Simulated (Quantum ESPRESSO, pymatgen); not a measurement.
# HfMo2: relaxed cells against the measured structure

The experiment: a structure determination of HfMo2 (Metallofizika (Akad. Nauk Ukraiskoi SSR, Inst. Metallofiziki) 46 84 1973; from the Crystallography Open Database) gives coordinates of symmetry Fd-3m and, in the standard setting, a = 7.5500 Å; the temperature isn't stated. Of 3 other database entries left by a screen for date, conditions and known doubts (one for each paper, copies merged, outliers from papers on other subjects dropped), 2 agree within 0.3 % on the edges; their volumes differ by -0.2 to +1.1 %. The edges are given to two decimals, so volume errors under about 0.2 % aren't resolved. The calculations give a static lattice, without the thermal and zero-point expansion that the measured cell holds, so a cell somewhat smaller than measured can be the better one. How near does each level of theory come, and at what cost?

Program: Quantum ESPRESSO 7.5. Level of theory: plane-wave DFT, scalar-relativistic, without spin-orbit coupling; levels PBEsol, LDA, vdW-DF-cx, rVV10, rev-vdW-DF2 and PBEsol-D3(BJ), program as each step says. Results are calculated unless marked as measured.

**1. Set-up**

The structure is cubic, space group Fd-3m (No. 227). Conventional cell: a = 7.550 Å, b = 7.550 Å, c = 7.550 Å, α = 90.00°, β = 90.00°, γ = 90.00°. Nearest to Hf lie 12 Mo at 3.13 Å and 4 Hf at 3.27 Å. Nearest to Mo lie 6 Mo at 2.67 Å and 6 Hf at 3.13 Å. Farther neighbours are not listed.

**2. PBEsol, the base run (Quantum ESPRESSO, GBRV 1.5 ultrasoft)**

PBEsol is the base level; it sets the cell against which the other runs are read. The cutoff is 544 eV.

File pw.in:

```
&control
  calculation = 'vc-relax'
  pseudo_dir = './'
  outdir = './tmp'
  disk_io = 'none'
  tstress = .true.
  tprnfor = .true.
  forc_conv_thr = 3.89e-04
  etot_conv_thr = 1.0e-4
  nstep = 60
/
&system
  ibrav = 0
  nat = 6
  ntyp = 2
  ecutwfc = 40
  ecutrho = 240
  occupations = 'smearing'
  smearing = 'fd'
  degauss = 0.00367
/
&electrons
  conv_thr = 3.0e-08
  mixing_beta = 0.4
  electron_maxstep = 120
/
&ions
/
&cell
  press_conv_thr = 0.15
/
ATOMIC_SPECIES
  Hf 178.490 hf_pbesol_v1.uspp.F.UPF
  Mo 95.950 mo_pbesol_v1.uspp.F.UPF
CELL_PARAMETERS angstrom
  0.00000000 3.77500000 3.77500000
  3.77500000 0.00000000 3.77500000
  3.77500000 3.77500000 0.00000000
ATOMIC_POSITIONS crystal
  Hf 0.00000000 0.00000000 0.00000000
  Hf 0.25000000 0.25000000 0.25000000
  Mo 0.62500000 0.62500000 0.62500000
  Mo 0.12500000 0.62500000 0.62500000
  Mo 0.62500000 0.62500000 0.12500000
  Mo 0.62500000 0.12500000 0.62500000
K_POINTS automatic
  8 8 8 0 0 0
```

Started as:

```bash
OMP_NUM_THREADS=1 mpirun -n 4 pw.x -nk 4 -in pw.in > pw.x.log
```

The program printed:

```text
Program PWSCF v.7.5 starts

     This program is part of the open-source Quantum ESPRESSO suite
     for quantum simulation of materials; please cite
         "P. Giannozzi et al., J. Phys.:Condens. Matter 21 395502 (2009);
         "P. Giannozzi et al., J. Phys.:Condens. Matter 29 465901 (2017);
         "P. Giannozzi et al., J. Chem. Phys. 152 154105 (2020);
          URL
     in publications or presentations arising from this work. More details at

     Parallel version (MPI & OpenMP), running on       4 processor cores
     Number of MPI processes:                 4
     Threads/MPI process:                     1

     MPI processes distributed on     1 nodes
     53930 MiB available memory on the printing compute node when the environment starts

     Current dimensions of program PWSCF are:
     Max number of different atomic species (ntypx) = 10
     Max number of k-points (npk) =  40000
     Max angular momentum in pseudopotentials (lmaxx) =  4
     Message from routine setup:
     using ibrav=0 with symmetry is DISCOURAGED, use correct ibrav instead

     K-points division:     npool     =       4
     Subspace diagonalization in iterative solution of the eigenvalue problem:
     a serial algorithm will be used

     G-vector sticks info
     --------------------
     sticks:   dense  smooth     PW     G-vecs:    dense   smooth      PW
     Sum        1675    1135    337                45671    24933    4015

     Using Slab Decomposition

     bravais-lattice index     =            0
     lattice parameter (alat)  =      10.0886  a.u.
     unit-cell volume          =     726.0683 (a.u.)^3
     number of atoms/cell      =            6
     number of atomic types    =            2
     number of electrons       =        80.00
     number of Kohn-Sham states=           48
     kinetic-energy cutoff     =      40.0000  Ry
     charge density cutoff     =     240.0000  Ry
     scf convergence threshold =      3.0E-08
     mixing beta               =       0.4000
     number of iterations used =            8  plain     mixing
     energy convergence thresh.=      1.0E-04
     force convergence thresh. =      3.9E-04
     press convergence thresh. =      1.5E-01
     Exchange-correlation= SLA  PW   PSX  PSC
                           (   1   4  10   8   0   0   0)
     nstep                     =           60

     celldm(1)=  10.088598  celldm(2)=   0.000000  celldm(3)=   0.000000
     celldm(4)=   0.000000  celldm(5)=   0.000000  celldm(6)=   0.000000

     crystal axes: (cart. coord. in units of alat)
               a(1) = (   0.000000   0.707107   0.707107 )
               a(2) = (   0.707107   0.000000   0.707107 )
               a(3) = (   0.707107   0.707107   0.000000 )

     reciprocal axes: (cart. coord. in units 2 pi/alat)
               b(1) = ( -0.707107  0.707107  0.707107 )
               b(2) = (  0.707107 -0.707107  0.707107 )
               b(3) = (  0.707107  0.707107 -0.707107 )

     PseudoPot. # 1 for Hf read from file:
     ./hf_pbesol_v1.uspp.F.UPF
     Pseudo is Ultrasoft + core correction, Zval = 12.0
     Generated by new atomic code, or converted to UPF format
     Using radial grid of  921 points,  8 beta functions with:
                l(1) =   0
                l(2) =   0
                l(3) =   0
                l(4) =   1
                l(5) =   1
                l(6) =   2
                l(7) =   2
                l(8) =   3
     Q(r) pseudized with  6 coefficients,  rinner =    1.200   1.200   1.200
                                                       1.200   1.200   1.200
                                                       1.200

     PseudoPot. # 2 for Mo read from file:
     ./mo_pbesol_v1.uspp.F.UPF
     Pseudo is Ultrasoft + core correction, Zval = 14.0
     Generated by new atomic code, or converted to UPF format
     Using radial grid of  889 points,  6 beta functions with:
                l(1) =   0
                l(2) =   0
[...]
Q(r) pseudized with  6 coefficients,  rinner =    1.000   1.000   1.000
                                                       1.000   1.000

     atomic species   valence    mass     pseudopotential
     Hf               12.00   178.49000     Hf( 1.00)
     Mo               14.00    95.95000     Mo( 1.00)

     48 Sym. Ops., with inversion, found (24 have fractional translation)

   Cartesian axes

     site n.     atom                  positions (alat units)
         1        Hf     tau(   1) = (   0.0000000   0.0000000   0.0000000  )
         2        Hf     tau(   2) = (   0.3535534   0.3535534   0.3535534  )
         3        Mo     tau(   3) = (   0.8838835   0.8838835   0.8838835  )
         4        Mo     tau(   4) = (   0.8838835   0.5303301   0.5303301  )
         5        Mo     tau(   5) = (   0.5303301   0.5303301   0.8838835  )
         6        Mo     tau(   6) = (   0.5303301   0.8838835   0.5303301  )

     number of k points=    29  Fermi-Dirac smearing, width (Ry)=  0.0037
     [... k-point list left out ...]

     Dense  grid:    45671 G-vectors     FFT dimensions: (  60,  60,  60)

     Smooth grid:    24933 G-vectors     FFT dimensions: (  48,  48,  48)

     Estimated max dynamical RAM per process >     144.13 MB

[...]
b(3) = (  0.713179  0.713179 -0.713179 )

     PseudoPot. # 1 for Hf read from file:
     ./hf_pbesol_v1.uspp.F.UPF
     Pseudo is Ultrasoft + core correction, Zval = 12.0
     Generated by new atomic code, or converted to UPF format
     Using radial grid of  921 points,  8 beta functions with:
[...]
Q(r) pseudized with  6 coefficients,  rinner =    1.200   1.200   1.200
                                                       1.200   1.200   1.200
                                                       1.200

     PseudoPot. # 2 for Mo read from file:
     ./mo_pbesol_v1.uspp.F.UPF
     Pseudo is Ultrasoft + core correction, Zval = 14.0
     Generated by new atomic code, or converted to UPF format
     Using radial grid of  889 points,  6 beta functions with:
[...]
l(2) =   0
                l(3) =   1
                l(4) =   1
                l(5) =   2
                l(6) =   2
     Q(r) pseudized with  6 coefficients,  rinner =    1.000   1.000   1.000
                                                       1.000   1.000

     atomic species   valence    mass     pseudopotential
     Hf               12.00   178.49000     Hf( 1.00)
     Mo               14.00    95.95000     Mo( 1.00)

     48 Sym. Ops., with inversion, found (24 have fractional translation)

   Cartesian axes

     site n.     atom                  positions (alat units)
         1        Hf     tau(   1) = (   0.0000000  -0.0000000   0.0000000  )
         2        Hf     tau(   2) = (   0.3505432   0.3505432   0.3505432  )
         3        Mo     tau(   3) = (   0.8763579   0.8763579   0.8763579  )
         4        Mo     tau(   4) = (   0.8763579   0.5258148   0.5258148  )
         5        Mo     tau(   5) = (   0.5258148   0.5258148   0.8763579  )
         6        Mo     tau(   6) = (   0.5258148   0.8763579   0.5258148  )

     number of k points=    29  Fermi-Dirac smearing, width (Ry)=  0.0037
     [... k-point list left out ...]

     Dense  grid:    44399 G-vectors     FFT dimensions: (  60,  60,  60)

     Smooth grid:    24213 G-vectors     FFT dimensions: (  48,  48,  48)

     Estimated max dynamical RAM per process >     141.62 MB

     Estimated total dynamical RAM >     533.98 MB

     Check: negative core charge=   -0.000012

     Initial potential from superposition of free atoms

     starting charge      75.9961, renormalised to      80.0000

[...]
Starting wfcs are   78 randomized atomic wfcs

[...]
per-process dynamical memory:    92.0 Mb

     Self-consistent Calculation

[...]
total energy              =    -874.50042145 Ry
[...]
iteration # 10     ecut=    40.00 Ry     beta= 0.40
     Davidson diagonalization with overlap
     ethr =  1.13E-07,  avg # of iterations =  2.0

[...]
total cpu time spent up to now is      225.9 secs

     total energy              =    -874.50042748 Ry
     estimated scf accuracy    <       0.00000960 Ry

     iteration # 11     ecut=    40.00 Ry     beta= 0.40
     Davidson diagonalization with overlap
     ethr =  1.20E-08,  avg # of iterations =  3.8

[...]
total cpu time spent up to now is      229.2 secs

     total energy              =    -874.50042817 Ry
     estimated scf accuracy    <       0.00000194 Ry

     iteration # 12     ecut=    40.00 Ry     beta= 0.40
     Davidson diagonalization with overlap
     ethr =  2.42E-09,  avg # of iterations =  3.7

     negative rho (up, down):  2.211E-01 0.000E+00

     total cpu time spent up to now is      232.6 secs

     total energy              =    -874.50042852 Ry
     estimated scf accuracy    <       0.00000001 Ry

     iteration # 13     ecut=    40.00 Ry     beta= 0.40
     Davidson diagonalization with overlap
     ethr =  1.85E-11,  avg # of iterations =  5.7

     negative rho (up, down):  2.211E-01 0.000E+00

     total cpu time spent up to now is      236.9 secs

     total energy              =    -874.50042855 Ry
     estimated scf accuracy    <       0.00000001 Ry

     iteration # 14     ecut=    40.00 Ry     beta= 0.40
     Davidson diagonalization with overlap
     ethr =  1.31E-11,  avg # of iterations =  2.7

     negative rho (up, down):  2.210E-01 0.000E+00

     total cpu time spent up to now is      240.0 secs

     End of self-consistent calculation
     [... eigenvalues left out ...]
     the Fermi energy is    18.5406 ev

!    total energy              =    -874.50042855 Ry
     estimated scf accuracy    <          1.9E-11 Ry
     smearing contrib. (-TS)   =      -0.00116270 Ry
     internal energy E=F+TS    =    -874.49926585 Ry

     The total energy is F=E-TS. E is the sum of the following terms:
     one-electron contribution =    -140.59462225 Ry
     hartree contribution      =     112.75167096 Ry
     xc contribution           =    -227.57680735 Ry
     ewald contribution        =    -619.07950720 Ry

     convergence has been achieved in  14 iterations

     negative rho (up, down):  2.210E-01 0.000E+00

     Forces acting on atoms (cartesian axes, Ry/au):

[...]
atom    2 type  1   force =     0.00000000    0.00000000   -0.00000000
     atom    3 type  2   force =    -0.00000000   -0.00000000    0.00000000
     atom    4 type  2   force =    -0.00000000   -0.00000000   -0.00000000
     atom    5 type  2   force =    -0.00000000    0.00000000   -0.00000000
     atom    6 type  2   force =    -0.00000000   -0.00000000    0.00000000

     Total force =     0.000000     Total SCF correction =     0.000000

     Computing stress (Cartesian axis) and pressure

     negative rho (up, down):  2.210E-01 0.000E+00
          total   stress  (Ry/bohr**3)                   (kbar)     P=        0.17
   0.00000118  -0.00000000  -0.00000000            0.17       -0.00       -0.00
  -0.00000000   0.00000118  -0.00000000           -0.00        0.17       -0.00
  -0.00000000  -0.00000000   0.00000118           -0.00       -0.00        0.17

     Message from routine punch:
     Nothing written, as per user request (disk_io='none')

     [... timings left out ...]
=------------------------------------------------------------------------------=
   JOB DONE.
=------------------------------------------------------------------------------=
```

The job ended after 4 min (4 MPI ranks of Arm Neoverse V1, shared host; peak memory 0.8 GiB).

The steps of the relaxation:

| step | energy less that of the first step (eV) | largest force (eV/Å) | volume (Å³) |
| --- | --- | --- | --- |
| 1 | 0.0000 | 0.0000 | 107.59 |
| 2 | -0.0450 | 0.0000 | 104.78 |
| 3 | -0.0451 | 0.0000 | 104.85 |
| 4 | -0.0451 | 0.0000 | 104.88 |
| 5 | -0.0451 | 0.0000 | 104.87 |
| 6 | -0.0393 | 0.0000 | 104.87 |

| conventional cell, symmetrised | before | after | change |
| --- | --- | --- | --- |
| a (Å) | 7.550 | 7.486 | -0.9 % |
| b (Å) | 7.550 | 7.486 | -0.9 % |
| c (Å) | 7.550 | 7.486 | -0.9 % |
| volume (Å³/atom) | 17.93 | 17.48 | -2.5 % |

Final coordinates:

```xyz
6
Lattice="0.0000 3.7429 3.7429 3.7429 0.0000 3.7429 3.7429 3.7429 0.0000" Properties=species:S:1:pos:R:3 pbc="T T T"
Hf    0.0000    0.0000    0.0000
Hf    1.8714    1.8714    1.8714
Mo    4.6786    4.6786    4.6786
Mo    4.6786    2.8071    2.8071
Mo    2.8071    2.8071    4.6786
Mo    2.8071    4.6786    2.8071
```

Quantum ESPRESSO ends a cell relaxation with one calculation on a basis chosen anew, whose energy isn't comparable with those of the walk. The program keeps the symmetry of the start, so no distortion to lower symmetry was tested.

Conventional cell: a = 7.4857 Å (-0.85 %); volume 17.478 Å³ an atom.

PBEsol: volume error -2.5 %.

**3. LDA**

LDA binds too strongly as a rule, so it should give a small cell.

Changes to pw.in since step 2:

```diff
@@ -32,4 +32,4 @@
 ATOMIC_SPECIES
-  Hf 178.490 hf_pbesol_v1.uspp.F.UPF
-  Mo 95.950 mo_pbesol_v1.uspp.F.UPF
+  Hf 178.490 hf_lda_v1.uspp.F.UPF
+  Mo 95.950 mo_lda_v1.uspp.F.UPF
 CELL_PARAMETERS angstrom
```

The program printed:

```text
[banner, memory and clock lines left out]
Program PWSCF v.7.5 starts

          URL

     Message from routine setup:
     using ibrav=0 with symmetry is DISCOURAGED, use correct ibrav instead

     G-vector sticks info

     bravais-lattice index     =            0
     lattice parameter (alat)  =      10.0886  a.u.
     unit-cell volume          =     726.0683 (a.u.)^3
     number of atoms/cell      =            6
[...]
Computing stress (Cartesian axis) and pressure

     negative rho (up, down):  2.213E-01 0.000E+00
          total   stress  (Ry/bohr**3)                   (kbar)     P=        0.22
[...]
-0.00000000   0.00000150   0.00000000           -0.00        0.22        0.00
  -0.00000000   0.00000000   0.00000150           -0.00        0.00        0.22

     Message from routine punch:
     Nothing written, as per user request (disk_io='none')

     [... timings left out ...]
[key lines of the parts left out:]
!    total energy              =    -875.22120913 Ry
the Fermi energy is    18.8508 ev
convergence has been achieved in  19 iterations
```

Elapsed: 3.9 min, on 4 MPI ranks; peak memory 0.77 GiB; 16 min of CPU time.

Conventional cell: a = 7.4343 Å (-1.53 %); volume 17.120 Å³ an atom.

LDA: volume error -4.5 %, against -2.5 % for PBEsol; the edges move by 0.69 % at most.

**4. vdW-DF-cx**

vdW-DF-cx is a nonlocal functional that holds dispersion in the density itself; it runs on the PBE potentials.

Changes to pw.in since step 3:

```diff
@@ -20,2 +20,3 @@
   degauss = 0.00367
+  input_dft = 'vdw-df-cx'
 /
@@ -32,4 +33,4 @@
 ATOMIC_SPECIES
-  Hf 178.490 hf_lda_v1.uspp.F.UPF
-  Mo 95.950 mo_lda_v1.uspp.F.UPF
+  Hf 178.490 hf_pbe_v1.uspp.F.UPF
+  Mo 95.950 mo_pbe_v1.uspp.F.UPF
 CELL_PARAMETERS angstrom
```

The program printed:

```text
[banner, memory and clock lines left out]
Program PWSCF v.7.5 starts

          URL

     IMPORTANT: XC functional enforced from input :
     Exchange-correlation= VDW-DF-CX
                           (   1   4  27   0   1   0   0)
     Any further DFT definition will be discarded
     Please, verify this is what you really want

     Message from routine setup:
     using ibrav=0 with symmetry is DISCOURAGED, use correct ibrav instead

[...]
0.00000000   0.00000000   0.00000068            0.00        0.00        0.10

     Message from routine punch:
     Nothing written, as per user request (disk_io='none')

     [... timings left out ...]
Note: The following floating-point exceptions are signalling: IEEE_UNDERFLOW_FLAG
Note: The following floating-point exceptions are signalling: IEEE_UNDERFLOW_FLAG
Note: The following floating-point exceptions are signalling: IEEE_UNDERFLOW_FLAG
Note: The following floating-point exceptions are signalling: IEEE_UNDERFLOW_FLAG
[key lines of the parts left out:]
!    total energy              =    -873.03832151 Ry
the Fermi energy is    18.5324 ev
convergence has been achieved in  16 iterations
```

Wall time 4.6 min (4 MPI ranks); peak memory 1.1 GiB; 18 min of CPU time.

Conventional cell: a = 7.4891 Å (-0.81 %); volume 17.501 Å³ an atom.

vdW-DF-cx: volume error -2.4 %, against -2.5 % for PBEsol; the edges move by 0.04 % at most.

**5. PBEsol, fixed cell**

Holding the measured cell shows how hard the functional pushes on it.

Changes to pw.in since step 4:

```diff
@@ -1,3 +1,3 @@
 &control
-  calculation = 'vc-relax'
+  calculation = 'relax'
   pseudo_dir = './'
@@ -20,3 +20,2 @@
   degauss = 0.00367
-  input_dft = 'vdw-df-cx'
 /
@@ -29,8 +28,5 @@
 /
-&cell
-  press_conv_thr = 0.15
-/
 ATOMIC_SPECIES
-  Hf 178.490 hf_pbe_v1.uspp.F.UPF
-  Mo 95.950 mo_pbe_v1.uspp.F.UPF
+  Hf 178.490 hf_pbesol_v1.uspp.F.UPF
+  Mo 95.950 mo_pbesol_v1.uspp.F.UPF
 CELL_PARAMETERS angstrom
```

The program printed:

```text
[banner, memory and clock lines left out]
Program PWSCF v.7.5 starts

          URL

     Message from routine setup:
     using ibrav=0 with symmetry is DISCOURAGED, use correct ibrav instead

     G-vector sticks info

     bravais-lattice index     =            0
     lattice parameter (alat)  =      10.0886  a.u.
     unit-cell volume          =     726.0683 (a.u.)^3
     number of atoms/cell      =            6
[...]
Hf               0.2500000000        0.2500000000        0.2500000000
Mo               0.6250000000        0.6250000000        0.6250000000
Mo               0.1250000000        0.6250000000        0.6250000000
Mo               0.6250000000        0.6250000000        0.1250000000
Mo               0.6250000000        0.1250000000        0.6250000000
End final coordinates

     Message from routine punch:
     Nothing written, as per user request (disk_io='none')

     [... timings left out ...]
[key lines of the parts left out:]
!    total energy              =    -874.49754089 Ry
the Fermi energy is    17.9838 ev
convergence has been achieved in  14 iterations
```

It took 60 s on 4 MPI ranks; peak memory 0.53 GiB.

Fixed cell: the pressure is -5.2 GPa, so this level wants a smaller cell.

(Continued in part 2 of 2.)

[Logs are printed without paths, hosts, clocks, repeated set-up lines and the standing remarks that a program may print on its own settings, such as how far it seeks lower states.]

[Hosts, paths, dates, database ids (printed as entryN), source tags and the programs' standing remarks are cut or masked in the printed files.]

[Quantum ESPRESSO's closing line is left out.]
